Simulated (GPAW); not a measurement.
# Optical spectrum of KI, level by level

Settings are changed, step by step, from a base run on KI.

Calculated with GPAW 26.7.0; DFT, PBE, plane-wave PAW (GPAW data sets), scalar-relativistic, RPA, optical limit.

Most raw output is cut from this account.

## Step 1: The starting structure

It takes space group Fm-3m (No. 225, cubic). Conventional cell: a = 7.066 Å, b = 7.066 Å, c = 7.066 Å, α = 90.00°, β = 90.00°, γ = 90.00°. Nearest to I lie 6 K at 3.53 Å. Nearest to K lie 6 I at 3.53 Å. Farther neighbours and most contacts between anions are not listed.

## Step 2: Ground state

First the ground state: is it a metal or has it a gap?

This step: DFT, PBE, plane-wave PAW (GPAW data sets), scalar-relativistic, ground state (GPAW 26.7.0).

gs.py

```python
from ase import Atoms
from ase.dft.bandgap import bandgap
from gpaw import GPAW, PW, FermiDirac

atoms = Atoms(['I', 'K'],
              cell=[[0.000000000000, 3.532775000000, 3.532775000000],
                    [3.532775000000, 0.000000000000, 3.532775000000],
                    [3.532775000000, 3.532775000000, 0.000000000000]],
              scaled_positions=[[0.500000000000, 0.500000000000, 0.500000000000],
                                [0.000000000000, 0.000000000000, 0.000000000000]],
              pbc=[True, True, True])
atoms.calc = GPAW(mode=PW(500), xc='PBE', kpts={'size': (6, 6, 6), 'gamma': True},
                  occupations=FermiDirac(0.05), maxiter=150, txt='gs.txt')
print('energy (eV)', atoms.get_potential_energy())
print('Fermi level (eV)', atoms.calc.get_fermi_level())
print('valence electrons', atoms.calc.get_number_of_electrons())
print('gap (eV)', bandgap(atoms.calc, output=None)[0])
print('direct gap (eV)', bandgap(atoms.calc, direct=True, output=None)[0])
atoms.calc.write('gs.gpw')
```

Launch:

```console
$ OMP_NUM_THREADS=1 python gs.py
```

Wall time 6.6 s (1 thread of Arm Neoverse V2, shared host); peak memory 0.15 GiB.

Numbers from this step:

| Item | Value |
| --- | --- |
| energy | -5.722 eV |
| Fermi energy | 2.227 eV |
| gap on the k-mesh | 3.977 eV |
| direct gap on the mesh | 3.977 eV |
| electrons | 16 |

There is a gap, 3.98 eV on this mesh (points off the mesh can give less), so no carriers' term is needed.

## Step 3: Bands for the response

At the fixed density, many empty bands are solved on the mesh of the response, since the spectrum sums over them.

This step: DFT, PBE, plane-wave PAW (GPAW data sets), scalar-relativistic, bands at fixed density (GPAW 26.7.0).

nscf.py

```python
from ase.dft.bandgap import bandgap
from gpaw import GPAW, FermiDirac

calc = GPAW('gs.gpw').fixed_density(kpts={'size': (9, 9, 9), 'gamma': True}, nbands=56, convergence={'bands': 50},
                                    occupations=FermiDirac(0.001), txt='nscf.txt')
print('gap (eV)', bandgap(calc, output=None)[0])
print('direct gap (eV)', bandgap(calc, direct=True, output=None)[0])
print('top band over the Fermi level (eV)', min(calc.get_eigenvalues(kpt=k)[49] for k in range(len(calc.get_ibz_k_points()))) - calc.get_fermi_level())
calc.write('full.gpw', mode='all')
```

Launch:

```console
$ OMP_NUM_THREADS=1 python nscf.py
```

It took 98 s on 1 thread; peak memory 0.24 GiB.

## Step 4: Dielectric function, RPA

Local fields let the induced charge screen the field inside the cell, which as a rule lowers ε, most along directions where the density is uneven.

This step: DFT, PBE, plane-wave PAW (GPAW data sets), scalar-relativistic, RPA, optical limit (GPAW 26.7.0).

df.py

```python
from gpaw.response.df import DielectricFunction

df = DielectricFunction('full.gpw', frequencies={'type': 'nonlinear', 'domega0': 0.03, 'omega2': 8},
                        ecut=60,
                        eta=0.1,
                        nbands=50,
                        txt='df.txt')
for direction in ['x']:
    df.get_dielectric_function(xc='RPA', direction=direction, filename=f'df_{direction}.csv')
```

Launch:

```console
$ OMP_NUM_THREADS=1 python df.py
```

It took 14 s on 1 thread; peak memory 0.4 GiB.

Read-outs, printed or worked out from the files:

* electronic dielectric constant ε∞, mean over x, y and z (by symmetry where fewer were run): 2.604
* main peak of Im epsilon, first axis: 6.338 eV
* centre of weight of the strongest loss peak in the window: 11.21 eV

The Im ε, E ∥ x has structure finer than the step of the table below, so its rows give means over 0.5 eV, whole bins alone (the curve runs from 0 to 21.9 eV). Peaks (eV: height): 5.03: 1.33, 6.33: 3.91, 8.03: 2.94, 9.55: 2.99, 14.49: 1.23.

Values under the direct gap are tails of Lorentzian lines. The Im ε, E ∥ x by photon energy; means over each step:

```csv
photon energy (eV),"Im ε, E ∥ x"
0.5,0.00288
1.0,0.00600
1.5,0.00965
2.0,0.0143
2.5,0.0208
3.0,0.0314
3.5,0.0559
4.0,0.200
4.5,0.582
5.0,0.979
5.5,1.79
6.0,3.20
6.5,3.32
7.0,2.08
7.5,2.16
8.0,2.65
8.5,2.31
9.0,2.58
9.5,2.82
10.0,1.70
10.5,0.809
11.0,1.01
11.5,0.559
12.0,0.310
12.5,0.443
13.0,0.605
13.5,0.963
14.0,0.961
14.5,0.970
15.0,0.573
15.5,0.554
16.0,0.563
16.5,0.556
17.0,0.595
17.5,0.520
18.0,0.505
18.5,0.479
19.0,0.582
19.5,0.549
20.0,0.497
20.5,0.553
21.0,0.455
21.5,0.308
```

## Step 5: ALDA kernel

ALDA on top of RPA lets exchange and correlation respond too.

This step: DFT, PBE, plane-wave PAW (GPAW data sets), scalar-relativistic, linear-response TDDFT with the ALDA kernel, optical limit (GPAW 26.7.0).

df.py, as its differences from that of step 4:

```diff
@@ -8,2 +8,2 @@
 for direction in ['x']:
-    df.get_dielectric_function(xc='RPA', direction=direction, filename=f'df_{direction}.csv')
+    df.get_dielectric_function(xc='ALDA', direction=direction, filename=f'df_{direction}.csv')
```

Launch:

```console
$ OMP_NUM_THREADS=1 python df.py
```

Run time: 17 s. Hardware: 1 thread; peak memory 1 GiB.

Numbers from this step:

```
electronic dielectric constant ε∞, mean over x, y and z (by symmetry where fewer were run) : 2.815
main peak of Im epsilon, first axis                                                        : 5.974 eV
centre of weight of the strongest loss peak in the window                                  : 10.96 eV
```

The Im ε has structure finer than the step of the table below, so its rows give means over 1 eV, whole bins alone (the curve runs from 0 to 21.9 eV). Peaks (eV: height): base run 5.0: 1.33, 6.3: 3.91, 8.0: 2.94, 9.5: 2.99, 14.5: 1.23; ALDA kernel 5.0: 1.85, 6.0: 4.63, 8.0: 3.59, 9.1: 3.31, 13.5: 1.41.

The runs together. The Im ε by photon energy; means over each step:

```csv
photon energy (eV),base run,ALDA kernel
1,0.00607,0.00742
2,0.0145,0.0179
3,0.0328,0.0413
4,0.278,0.361
5,0.910,1.31
6,3.14,3.99
7,2.32,2.37
8,2.43,2.95
9,2.59,3.07
10,1.75,1.15
11,0.871,0.828
12,0.373,0.415
13,0.644,0.904
14,1.01,1.02
15,0.649,0.454
16,0.556,0.527
17,0.565,0.538
18,0.499,0.496
19,0.566,0.546
20,0.509,0.493
21,0.453,0.460
```

ε∞ goes from 2.60 to 2.82, the main peak goes from 6.34 to 5.97 eV and the centre of weight of the strongest loss peak goes from 11.2 to 11.0 eV, at about the same cost with the bands' step included (this step alone took 17 s, against 14 s).

## Step 6: Results

```yaml
electronic_dielectric_constant_eps_infinity_mean_over_x_y_and_z_by_symmetry_where_fewer_were_run_rpa: 2.60
main_peak_of_im_epsilon_first_axis: 6.34 eV
centre_of_weight_of_the_strongest_loss_peak_in_the_window_first_axis: 11.2 eV
```

ε∞ moves in “ALDA kernel” (+8 %). On the mesh the gap is 3.98 eV and the least direct gap 3.98 eV. In the base spectrum excitons and phonon-assisted transitions are missing; PBE gaps are as a rule too small, which pulls the onset down and ε∞ up. Spin-orbit coupling is left out although heavy atoms are present. The sum runs over mesh points, so small or evenly spaced maxima can still be ripples of the mesh.

[Machine, clock and banner lines and Python warnings are left out of the logs.]

[Logs are printed without paths, hosts, clocks, repeated set-up lines and the standing remarks that a program may print on its own settings, such as how far it seeks lower states.]

[Hosts, paths, dates, database ids (printed as entryN), source tags and the programs' standing remarks are cut or masked in the printed files.]
